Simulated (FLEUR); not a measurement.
# Collinear magnetic orders of GdS with FLEUR, part 2 of 3

Wanted: the moments of GdS and the energy of each order that was tried.

FLEUR MaX-R8.1; LDA (VWN) with U = 6.7 eV, J = 0.7 eV on Gd f; all-electron FLAPW, Dirac cores, scalar-relativistic bands.

So far, largest spin moment in the muffin-tin sphere (μB): step 2 (start 1: ferro +) 7.06.

### 3. Start 2: antiferro q=(0,0,1/2) +-

Reversing part of the moments tests the sign of the couplings between them.

The cell is doubled to 4 atoms to hold this order. The mesh is halved along the doubled vector, so that both cells sample the same points. The k list default-1 (kpts.xml, not shown) is a Γ-centred 6×6×3 mesh.

Contents of inp.xml:

```
<?xml version="1.0" encoding="UTF-8" standalone="no"?>
<fleurInput fleurInputVersion="0.39">
   <comment>
      GdS
   </comment>
   <calculationSetup>
      <cutoffs Kmax="3.69" Gmax="11.1" GmaxXC="11.1" numbands="0"/>
      <scfLoop itmax="130" minDistance="0.0001" maxIterBroyd="15" imix="Anderson" alpha="0.05" precondParam="0.0" spinf="2.0" sdNocoIR="T"/>
      <coreElectrons ctail="T" frcor="F" kcrel="0" coretail_lmax="0"/>
      <xcFunctional name="vwn" relativisticCorrections="F"/>
      <magnetism jspins="2"/>
      <soc l_soc="F" theta="0.0" phi="0.0" spav="F"/>
      <expertModes spex="0" secvar="F"/>
      <geometryOptimization l_f="F" forcealpha="1.0" forcemix="BFGS" epsdisp="0.00001" epsforce="0.00001"/>
      <ldaU l_linMix="F" mixParam="0.05" spinf="1.0"/>
   </calculationSetup>
   <cell>
      <bzIntegration valenceElectrons="48.0" mode="hist" fermiSmearingEnergy="0.00293995">
         <kPointListSelection listName="default-1"/>
         <xi:include xmlns:xi="http://www.w3.org/2001/XInclude" href="kpts.xml"> </xi:include>
      </bzIntegration>
      <xi:include xmlns:xi="http://www.w3.org/2001/XInclude" href="sym.xml"> </xi:include>
      <bulkLattice scale="1.0">
         <bravaisMatrix>
            <row-1>    0.0000000000000000     5.2829153233779733     5.2829153233779733</row-1>
            <row-2>    5.2829153233779733     0.0000000000000000     5.2829153233779733</row-2>
            <row-3>   10.5658306467559466    10.5658306467559466     0.0000000000000000</row-3>
         </bravaisMatrix>
      </bulkLattice>
   </cell>
   <atomSpecies>
      <species name="Gadolinium7.000" element="Gd" atomicNumber="64">
         <mtSphere radius="2.8" gridPoints="925" logIncrement="0.014"/>
         <atomicCutoffs lmax="10" lnonsphr="8"/>
         <electronConfig flipSpins="F">
            <coreConfig>(1s1/2) (2s1/2) (2p1/2) (2p3/2) (3s1/2) (3p1/2) (3p3/2) (4s1/2) (3d3/2) (3d5/2) (4p1/2) (4p3/2) (4d3/2) (4d5/2)</coreConfig>
            <valenceConfig>(5s1/2) (5p1/2) (5p3/2) (6s1/2) (4f5/2) (4f7/2) (5d3/2) (5d5/2)</valenceConfig>
            <stateOccupation state="(4f5/2)" spinUp="2.5" spinDown="0.5"/>
            <stateOccupation state="(4f7/2)" spinUp="4.0" spinDown="0.0"/>
            <stateOccupation state="(5d3/2)" spinUp="0.4" spinDown="0.0"/>
            <stateOccupation state="(5d5/2)" spinUp="0.6" spinDown="0.0"/>
         </electronConfig>
         <energyParameters s="6" p="6" d="5" f="4"/>
         <ldaU l="3" U="6.7" J="0.7" l_amf="F"/>
         <lo type="SCLO" l="0" n="5" eDeriv="0"/>
         <lo type="SCLO" l="1" n="5" eDeriv="0"/>
      </species>
      <species name="Gadolinium-7.000" element="Gd" atomicNumber="64">
         <mtSphere radius="2.8" gridPoints="925" logIncrement="0.014"/>
         <atomicCutoffs lmax="10" lnonsphr="8"/>
         <electronConfig flipSpins="F">
            <coreConfig>(1s1/2) (2s1/2) (2p1/2) (2p3/2) (3s1/2) (3p1/2) (3p3/2) (4s1/2) (3d3/2) (3d5/2) (4p1/2) (4p3/2) (4d3/2) (4d5/2)</coreConfig>
            <valenceConfig>(5s1/2) (5p1/2) (5p3/2) (6s1/2) (4f5/2) (4f7/2) (5d3/2) (5d5/2)</valenceConfig>
            <stateOccupation state="(4f5/2)" spinUp="0.5" spinDown="2.5"/>
            <stateOccupation state="(4f7/2)" spinUp="0.0" spinDown="4.0"/>
            <stateOccupation state="(5d3/2)" spinUp="0.0" spinDown="0.4"/>
            <stateOccupation state="(5d5/2)" spinUp="0.0" spinDown="0.6"/>
         </electronConfig>
         <energyParameters s="6" p="6" d="5" f="4"/>
         <ldaU l="3" U="6.7" J="0.7" l_amf="F"/>
         <lo type="SCLO" l="0" n="5" eDeriv="0"/>
         <lo type="SCLO" l="1" n="5" eDeriv="0"/>
      </species>
      <species name="Sulfur (S)" element="S" atomicNumber="16">
         <mtSphere radius="2.03" gridPoints="671" logIncrement="0.017"/>
         <atomicCutoffs lmax="8" lnonsphr="6"/>
         <electronConfig flipSpins="F">
            <coreConfig>(1s1/2) (2s1/2) (2p1/2) (2p3/2)</coreConfig>
            <valenceConfig>(3s1/2) (3p1/2) (3p3/2)</valenceConfig>
            <stateOccupation state="(3p1/2)" spinUp="0.666667" spinDown="0.666667"/>
            <stateOccupation state="(3p3/2)" spinUp="1.333333" spinDown="1.333333"/>
         </electronConfig>
         <energyParameters s="3" p="3" d="3" f="4"/>
      </species>
   </atomSpecies>
   <atomGroups>
      <atomGroup species="Gadolinium7.000">
         <relPos label="                   1">.0000000000 .0000000000 .0000000000</relPos>
         <force calculate="T" relaxXYZ="TTT"/>
      </atomGroup>
      <atomGroup species="Gadolinium-7.000">
         <relPos label="                   2">.0000000000 .0000000000 1.000/2.000</relPos>
         <force calculate="T" relaxXYZ="TTT"/>
      </atomGroup>
      <atomGroup species="Sulfur (S)">
         <relPos label="                   3">1.000/2.000 1.000/2.000 1.000/4.000</relPos>
         <relPos label="                   4">1.000/2.000 1.000/2.000 -1.000/4.000</relPos>
         <force calculate="T" relaxXYZ="TTT"/>
      </atomGroup>
   </atomGroups>
   <output dos="F" band="F" slice="F">
      <bandDOS minEnergy="-.5*Htr" maxEnergy="0.5*Htr" sigma="0.015" storeEVData="T"/>
      <plotting iplot="0" polar="F">
         <plot TwoD="T" vec1="  1.0  0.0  0.0" vec2="  0.0  1.0  0.0" vec3="  0.0  0.0  1.0" zero="  0.0  0.0  0.0" file="plot"/>
      </plotting>
      <moessbauerParams electricFieldGradient="F" isomerShift="F" coreHyperfine="F" valenceHyperfine="F"/>
   </output>
</fleurInput>
```

Contents of crystal.txt:

```
GdS
&input film=F cartesian=F /
0.00000000000  2.79559839630  2.79559839630
2.79559839630  0.00000000000  2.79559839630
5.59119679260  5.59119679260  0.00000000000
1.8897261246
1.0 1.0 1.0

4
64 0.00000000000  0.00000000000  0.00000000000 : 7.000
64 0.00000000000  0.00000000000  0.50000000000 : -7.000
16 0.50000000000  0.50000000000  0.25000000000
16 0.50000000000  0.50000000000  0.75000000000

&kpt div1=6 div2=6 div3=3 gamma=T /
```

Run with:

```console
$ OMP_NUM_THREADS=1 inpgen -f crystal.txt > inpgen.log  # inp.xml is then edited as shown
$ OMP_NUM_THREADS=1 mpirun -n 4 fleur_MPI > fleur.log
```

What it wrote:

```text
[banner, memory and clock lines left out]
Welcome to FLEUR        (www.flapw.de)
      MaX-Release 8.1          (www.max-centre.eu)

 ========== k-point set info ==========
 Selected k-point list: default-1
 k-point list type: mesh
 0 x 0 x 0
 Number of k points: 36

 ------------Calculation Setup---------------------------
 Number of PE/node        :            4
 Number of OMP-threads    :            1
 k-points in parallel     :            4
 pe's per k-point         :            1
 No of k-point loops      :            9
 Eigenvalue solver        :       lapack
 Number of basis functions:          542
 Approximate size of matrices (H+S) per k-point:         0.004 GB
 Iteration:     1   Distance:      23.39228816 me/bohr^3
 Iteration:     2   Distance:      22.34913940 me/bohr^3
 Iteration:     3   Distance:       7.05911184 me/bohr^3
 Iteration:     4   Distance:       3.46634223 me/bohr^3
 Iteration:     5   Distance:       1.30699357 me/bohr^3
 Iteration:     6   Distance:       0.29941031 me/bohr^3
 Iteration:     7   Distance:       0.23132485 me/bohr^3
 Iteration:     8   Distance:       0.06157343 me/bohr^3
 Iteration:     9   Distance:       0.04512841 me/bohr^3
 Iteration:    10   Distance:       0.00851484 me/bohr^3
 Iteration:    11   Distance:       0.00250101 me/bohr^3
 Iteration:    12   Distance:       0.00233693 me/bohr^3
 Iteration:    13   Distance:       0.00021374 me/bohr^3
 Iteration:    14   Distance:       0.00009065 me/bohr^3

 ********************************************************************
 Run finished successfully
 Stop message:
   all done
 ********************************************************************

--- out.xml (last complete iteration) ---
<iteration numberForCurrentRun="   14" overallNumber="   14">
         [... left out ...]
         <bandgap value="0.0000001389" units="eV"/>
         <sumValenceSingleParticleEnergies value="-7.3902292148" units="Htr"/>
         <FermiEnergy value="0.3717791456" units="Htr"/>
         <valenceDensity>
            <mtCharges spin="1">
               <mtCharge atomType="1" total="11.6341777" s="1.0710541" p="2.9996187" d="0.5700789" f="6.9870983"/>
               <mtCharge atomType="2" total="4.4962936" s="1.0607807" p="2.9737996" d="0.3919392" f="0.0634311"/>
               <mtCharge atomType="3" total="2.0297485" s="0.6897938" p="1.3127921" d="0.0258843" f="0.0010653"/>
            </mtCharges>
            <mtCharges spin="2">
               <mtCharge atomType="1" total="4.4962936" s="1.0607807" p="2.9737996" d="0.3919392" f="0.0634311"/>
               <mtCharge atomType="2" total="11.6341777" s="1.0710541" p="2.9996187" d="0.5700789" f="6.9870983"/>
               <mtCharge atomType="3" total="2.0297485" s="0.6897938" p="1.3127921" d="0.0258843" f="0.0010653"/>
            </mtCharges>
            <spinDependentCharge spin="1" total="24.0000000" interstitial="3.8100317" mtSpheres="20.1899683"/>
            <spinDependentCharge spin="2" total="24.0000000" interstitial="3.8100317" mtSpheres="20.1899683"/>
            <totalCharge value="48.0000000000"/>
         </valenceDensity>
         [... left out ...]
         <magneticMomentsInMTSpheres units="muBohr">
            <globalMagMoment atomType="1" vec="0.00000   0.00000   7.13789"/>
            <localMagMoment atomType="1" vec="0.00000   0.00000   7.13789"/>
            <globalMagMoment atomType="2" vec="0.00000   0.00000  -7.13789"/>
            <localMagMoment atomType="2" vec="0.00000   0.00000  -7.13789"/>
            <globalMagMoment atomType="3" vec="0.00000   0.00000   0.00000"/>
            <localMagMoment atomType="3" vec="0.00000   0.00000   0.00000"/>
         </magneticMomentsInMTSpheres>
         [... left out ...]
         <totalEnergy value="   -23342.3765735562" units="Htr">
            <sumOfEigenvalues value="   -14315.1481742383">
               <coreElectrons value="-14307.7579450236"/>
               <valenceElectrons value="-7.3902292148"/>
            </sumOfEigenvalues>
            <densityCoulombPotentialIntegral value="-38984.8488375994"/>
            <densityEffectivePotentialIntegral value="-39694.0370980257"/>
            <chargeDenXCDenIntegral value="-534.6461176583"/>
            <FockExchangeEnergyValence value="0.0000000000"/>
            <FockExchangeEnergyCore value="0.0000000000"/>
         [... left out ...]
            <dftUCorrection value="-1.5379496296"/>
            <tkbTimesEntropy value="0.0007100313"/>
            <freeEnergy value="-23342.3772835875"/>
            <extrapolationTo0K value="-23342.3769285719"/>
         </totalEnergy>
         [... left out ...]
         <ldaUDensityMatrixConvergence>
            <distance spin="1" distance="0.000002"/>
            <distance spin="2" distance="0.000002"/>
         </ldaUDensityMatrixConvergence>
         <densityConvergence units="me/bohr^3">
            <chargeDensity spin="1" distance="0.0000576174"/>
            <chargeDensity spin="2" distance="0.0000576209"/>
            <overallChargeDensity distance="0.0000711529"/>
            <spinDensity distance="0.0000906484"/>
         </densityConvergence>
      </iteration>
```

Wall time 40 s (4 MPI ranks of Arm Neoverse V1, shared host); peak memory 0.44 GiB; 2.7 min of CPU time.

Spin moment in the muffin-tin sphere by atom:

```tsv
atom	spin moment in the muffin-tin sphere (μB)
Gd1	7.14
Gd2	-7.14
S3	0.00
S4	0.00
```

This step gave:

```
free energy                                                       : -635178.4442 eV
program's band gap on this mesh (in a metal only a level spacing) : 1.39e-7 eV
magnetization                                                     : 0 μB
final state                                                       : antiferromagnetic
```

It lies 23.7 meV a seeded atom under the first start, and its largest moment is 7.14 μB against 7.06 μB.

### 4. Run 3 (antiferro q=(0,1/2,1/2) +-)

An opposed order shows whether neighbours prefer unlike signs.

This order needs a doubled cell of 4 atoms. The mesh is halved along the doubled vector, so that both cells sample the same points. The k list default-1 (kpts.xml, not shown) is a Γ-centred 6×3×6 mesh.

inp.xml, as its differences from that of step 3:

```diff
@@ -25,4 +25,4 @@
             <row-1>    0.0000000000000000     5.2829153233779733     5.2829153233779733</row-1>
-            <row-2>    5.2829153233779733     0.0000000000000000     5.2829153233779733</row-2>
-            <row-3>   10.5658306467559466    10.5658306467559466     0.0000000000000000</row-3>
+            <row-2>   10.5658306467559466     0.0000000000000000    10.5658306467559466</row-2>
+            <row-3>   10.5658306467559466     5.2829153233779733     5.2829153233779733</row-3>
          </bravaisMatrix>
@@ -81,3 +81,3 @@
       <atomGroup species="Gadolinium-7.000">
-         <relPos label="                   2">.0000000000 .0000000000 1.000/2.000</relPos>
+         <relPos label="                   2">.0000000000 1.000/2.000 .0000000000</relPos>
          <force calculate="T" relaxXYZ="TTT"/>
@@ -85,4 +85,7 @@
       <atomGroup species="Sulfur (S)">
-         <relPos label="                   3">1.000/2.000 1.000/2.000 1.000/4.000</relPos>
-         <relPos label="                   4">1.000/2.000 1.000/2.000 -1.000/4.000</relPos>
+         <relPos label="                   3">1.000/2.000 .0000000000 1.000/2.000</relPos>
+         <force calculate="T" relaxXYZ="TTT"/>
+      </atomGroup>
+      <atomGroup species="Sulfur (S)">
+         <relPos label="                   4">1.000/2.000 1.000/2.000 1.000/2.000</relPos>
          <force calculate="T" relaxXYZ="TTT"/>
```

Contents of crystal.txt:

```
GdS
&input film=F cartesian=F /
0.00000000000  2.79559839630  2.79559839630
5.59119679260  0.00000000000  5.59119679260
5.59119679260  2.79559839630  2.79559839630
1.8897261246
1.0 1.0 1.0

4
64 0.00000000000  0.00000000000  0.00000000000 : 7.000
64 0.00000000000  0.50000000000  0.00000000000 : -7.000
16 0.50000000000  0.00000000000  0.50000000000
16 0.50000000000  0.50000000000  0.50000000000

&kpt div1=6 div2=3 div3=6 gamma=T /
```

What it wrote:

```text
[banner, memory and clock lines left out]
Welcome to FLEUR        (www.flapw.de)
      MaX-Release 8.1          (www.max-centre.eu)

 ========== k-point set info ==========
 Selected k-point list: default-1
 k-point list type: mesh
 0 x 0 x 0
 Number of k points: 36

 [... set-up left out ...]
 Iteration:     1   Distance:      23.36128714 me/bohr^3
 Iteration:     2   Distance:      22.32233829 me/bohr^3
 Iteration:     3   Distance:       7.09234646 me/bohr^3
 Iteration:     4   Distance:       3.56656297 me/bohr^3
 Iteration:     5   Distance:       1.30867511 me/bohr^3
[...]
[... left out ...]
            <freeEnergy value="-23342.3761485945"/>
            <extrapolationTo0K value="-23342.3757737082"/>
         </totalEnergy>
         [... left out ...]
         <ldaUDensityMatrixConvergence>
            <distance spin="1" distance="0.000001"/>
            <distance spin="2" distance="0.000001"/>
         </ldaUDensityMatrixConvergence>
         <densityConvergence units="me/bohr^3">
            <chargeDensity spin="1" distance="0.0000608792"/>
            <chargeDensity spin="2" distance="0.0000608792"/>
            <overallChargeDensity distance="0.0000920753"/>
            <spinDensity distance="0.0000796696"/>
         </densityConvergence>
      </iteration>
```

Wall time 46 s (4 MPI ranks); peak memory 0.46 GiB; 3.1 min of CPU time.

Spin moment in the muffin-tin sphere by atom:

```tsv
atom	spin moment in the muffin-tin sphere (μB)
Gd1	7.09
Gd2	-7.09
S3	0.01
S4	-0.01
```

This step gave:

- free energy: -635178.4133 eV
- program's band gap on this mesh (in a metal only a level spacing): 0 eV
- magnetization: 0 μB
- final state: antiferromagnetic

It lies 8.23 meV a seeded atom under the first start, and its largest moment is 7.09 μB against 7.06 μB.

(Continued in part 3 of 3.)

[Logs and program files are shortened in this print: banners, set-up blocks, solver, clock and traceback lines can be left out without a mark of their own.]

[Logs are printed without paths, hosts, clocks, repeated set-up lines and the standing remarks that a program may print on its own settings, such as how far it seeks lower states.]

[Hosts, paths, dates, database ids (printed as entryN), source tags and the programs' standing remarks are cut or masked in the printed files.]

[Where a cell is said to come from a database of computed structures, the database is the Materials Project.]
